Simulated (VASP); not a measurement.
# Sound velocities and elastic anisotropy of cubic SrTiO₃ from computed elastic constants

## What is wanted

SrTiO₃ is a common substrate for oxide films. Reading a film or plate thickness from an acoustic echo, or estimating how well sound passes from film to substrate, requires the velocities of the longitudinal and transverse waves for the cut in use. This memo obtains them for [100], [110] and [111] in the cubic perovskite phase, and asks whether the choice of cut matters.

## Model

For small strains and wavelengths much longer than the lattice constant, the crystal is an elastic continuum:

$$\rho\,\ddot u_i = C_{ijkl}\,\partial_j\partial_l u_k .$$

Damping is neglected. Piezoelectric stiffening is absent by symmetry, because the cubic cell has a centre of inversion; a bias field would remove that protection. A plane wave with unit normal $\mathbf n$ and phase velocity $v$ turns the equation of motion into Christoffel's equation,

$$(\Gamma_{ik}-\rho v^2\delta_{ik})\,u_k=0,\qquad \Gamma_{ik}=C_{ijkl}n_jn_l .$$

A cubic crystal has three independent constants, and

$$\Gamma_{11}=C_{11}n_1^2+C_{44}(n_2^2+n_3^2),\qquad \Gamma_{12}=(C_{12}+C_{44})\,n_1n_2,$$

with the other elements following by permutation. Along the symmetry directions the eigenvalues $\rho v^2$ are:

- [100]: $C_{11}$ (longitudinal) and $C_{44}$ (transverse, twice).
- [110]: $(C_{11}+C_{12}+2C_{44})/2$ (longitudinal), $C_{44}$ (polarised along [001]) and $(C_{11}-C_{12})/2$ (polarised along [1̄10]).
- [111]: $(C_{11}+2C_{12}+4C_{44})/3$ (longitudinal) and $(C_{11}-C_{12}+C_{44})/3$ (transverse, twice).

The ratio of the two transverse eigenvalues along [110] is the Zener anisotropy, $A=2C_{44}/(C_{11}-C_{12})$. It equals one in an isotropic solid.

## Input

The elastic constants and the volume come from density-functional theory with the PBE functional. The starting structure was taken from the Crystallography Open Database.

| quantity | symbol | value | unit | origin |
| --- | --- | --- | --- | --- |
| elastic constant C₁₁, ions relaxed, 0 K | $C_{11}$ | 311.9 | GPa | computed [1] |
| elastic constant C₁₂, ions relaxed, 0 K | $C_{12}$ | 96.62 | GPa | computed [1] |
| elastic constant C₄₄, ions relaxed, 0 K | $C_{44}$ | 109.1 | GPa | computed [1] |
| mean atomic mass | $\bar M$ | 36.697 | u | tabulated atomic mass (natural abundance) |
| volume an atom | $V_a$ | 12.243 | Å³ | computed [1] |
| computed cubic lattice constant | $a$ | 3.9411 | Å | computed [1] |

[1] Computed: VASP 6.6.1, plane waves and PAW, Kohn-Sham DFT, PBE.

Constants: $u$ = 1.6605×10⁻²⁷ kg.

The runs behind the computed values (settings):

| task | program | k mesh | cutoff | occupations | volume an atom (Å³) |
| --- | --- | --- | --- | --- | --- |
| elastic | VASP | 7×7×7 | 560 eV | gaussian 0.05 eV | 12.243 |

## Working

The density is the mean atomic mass divided by the volume an atom, with $1\ \text{Å}^3=10^{-30}\ \text{m}^3$:

$$\rho=\frac{\bar M u}{V_a}=\frac{36.697\times1.6605\times10^{-27}\ \text{kg}}{12.243\times10^{-30}\ \text{m}^3}=4977\ \text{kg/m}^3 .$$

With $1\ \text{GPa}=10^9\ \text{Pa}$, the velocities along [100] are

$$v_L^{[100]}=\sqrt{\frac{311.9\times10^9}{4977}}=7916\ \text{m/s},\qquad v_T^{[100]}=\sqrt{\frac{109.1\times10^9}{4977}}=4682\ \text{m/s}.$$

The second value also holds along [110] for polarisation [001]. The other two waves along [110] have

$$v_L^{[110]}=\sqrt{\frac{(311.9+96.62+2\times109.1)\times10^9}{2\times4977}}=7935\ \text{m/s},$$

$$v_T^{[110]}=\sqrt{\frac{(311.9-96.62)\times10^9}{2\times4977}}=4651\ \text{m/s}.$$

Along [111],

$$v_L^{[111]}=\sqrt{\frac{(311.9+2\times96.62+4\times109.1)\times10^9}{3\times4977}}=7941\ \text{m/s},$$

$$v_T^{[111]}=\sqrt{\frac{(311.9-96.62+109.1)\times10^9}{3\times4977}}=4661\ \text{m/s}.$$

The trace of $\Gamma$ is $C_{11}+2C_{44}$ in every direction. This is an identity, so it checks the arithmetic of the [111] pair and says nothing about the quality of the constants:

$$\rho\left(v_L^2+2v_T^2\right)=4977\times(7941^2+2\times4661^2)\times10^{-9}=530.1\ \text{GPa},$$

and $311.9+2\times109.1=530.1$ GPa as well.

The anisotropy is

$$A=\frac{2\times109.1}{311.9-96.62}=1.01 .$$

| step | symbol | value | unit |
| --- | --- | --- | --- |
| density | $\rho$ | 4977 | kg/m³ |
| longitudinal velocity along [100] | $v_{L}^{[100]}$ | 7916 | m/s |
| transverse velocity along [100] (also along [110], polarised along [001]) | $v_{T}^{[100]}$ | 4682 | m/s |
| longitudinal velocity along [110] | $v_{L}^{[110]}$ | 7935 | m/s |
| transverse velocity along [110], polarised along [11̄0] | $v_{T}^{[110]}$ | 4651 | m/s |
| longitudinal velocity along [111] | $v_{L}^{[111]}$ | 7941 | m/s |
| transverse velocity along [111] | $v_{T}^{[111]}$ | 4661 | m/s |
| Zener anisotropy | $A$ | 1.01 | – |
| check: ρ(v_L² + 2v_T²) along [111] against C₁₁ + 2C₄₄ | ${\rm tr}\,\Gamma$ | 530.1 | GPa |

| quantity | by hand | reference | unit | hand value less reference |
| --- | --- | --- | --- | --- |
| computed C₄₄, against measurement (C44) | 109.1 | 120.8 (a) | GPa | −12 (−9.7 %) |
| computed C₁₁, against measurement (C11) | 311.9 | 311.6 (a) | GPa | +0.30 (+0.1 %) |
| computed lattice constant, against measurement (for the size of the functional's volume error) | 3.9411 | 3.905 (b) | Å | +0.036 (+0.9 %) |

(a) Measured: "Structural and magnetic phase transitions in EuTi1-xNbxO3" (2015, arXiv:1505.05528); 295 K; resonant ultrasound spectroscopy; single crystal; sample density about 2% below theoretical.

(b) Measured: "Defect engineering in oxide heterostructures by enhanced oxygen surface exchange" (2010, arXiv:1008.1896); single crystal substrate, literature value; Cited literature value used as the calibration reference for the STEM scale.

## Answer and its doubt

In the calculation the cut hardly matters: the longitudinal velocities differ by 25 m/s between the three directions and the transverse ones by 31 m/s. Between these directions the waves are no longer purely longitudinal or transverse and the energy flow leaves the wave normal, but with $A$ so near one both effects are weak.

The computed $C_{11}$ agrees with the measurement, while $C_{44}$ is 9.7 % too low. A velocity takes half the relative error of its constant. The computed cell is also too large, by 0.9 % in length and so by nearly 3 % in volume, which lowers the density and raises every velocity by a little over 1 %. Against velocities formed from the measured constants, the computed transverse velocity along [100] is therefore about 4 to 5 % low and the longitudinal one at most about 1 % high. The ranges allow for using either the ideal density or that of the measured sample. For room-temperature design, the better guess for the transverse velocity along [100] is the one formed from the measured $C_{44}$, roughly 4.9 km/s with either density.

The anisotropy is less secure than the velocities. $A$ is proportional to $C_{44}$, so correcting that constant alone would raise $A$ by about a tenth, far more than its computed distance from one. The result supports weak anisotropy, but not isotropy to one per cent.

The reference carries its own doubt. The title of its source names a europium titanate series, so it should be confirmed there that the constants and the density deficit belong to a SrTiO₃ crystal.

## What would do better

Repeating the elastic calculation at the measured lattice constant would separate the volume error from the functional's other errors. Pulse-echo measurements on a fully dense crystal, with both transverse polarisations along [110], would give $A$ directly as the squared ratio of two velocities, without the density. Near the structural transition below room temperature, where the crystal becomes tetragonal, neither these constants nor the neglect of damping can be relied on.

## What the hit and the miss say about SrTiO₃

Heat cannot explain the low $C_{44}$. The computed constants are static, whereas thermal and zero-point motion soften the measured ones; removing that softening would widen the gap. Voids in the sample would act in the same direction. The same corrections would raise the measured $C_{11}$ by perhaps a few per cent, so its close agreement probably rests in part on a functional that is too soft meeting a reference softened by heat.

The oversized cell has the right sign to lower $C_{44}$, but it is unlikely to be the whole cause. In oxide perovskites $C_{11}$, which stretches the metal–oxygen chains, usually responds to volume more strongly than $C_{44}$, so a volume error alone should have harmed $C_{11}$ more. That leaves, as a conjecture, a PBE error in the resistance of the Ti–O framework to shear at fixed volume.

The well-known soft polar mode is not a direct cause. Every atom in the cubic cell sits at a centre of inversion, so a uniform strain produces no internal displacement to first order. The full calculation bears this out: the constants with the ions held fixed and with the ions relaxed coincide, although the polar mode is unstable in the computed cubic cell. The lattice can thus be soft, or even unstable, towards polarisation and still have the elastic constants of a stiff oxide; its soft modes reach the elastic constants only through the squares of their amplitudes.

Wall times in the study that this comes from, which may hold more runs than are used here (VASP, PBE, SrTiO3, 5 atoms, k-mesh 7×7×7), all on 4 MPI ranks of Intel Xeon 6975P-C (Granite Rapids), shared host:

| run | cutoff | runs | wall time |
| --- | --- | --- | --- |
| cell relaxation | 520 eV | 2 | 5.8 to 12 s each |
| finite displacements and strains | 560 eV | 1 | 2.8 min |
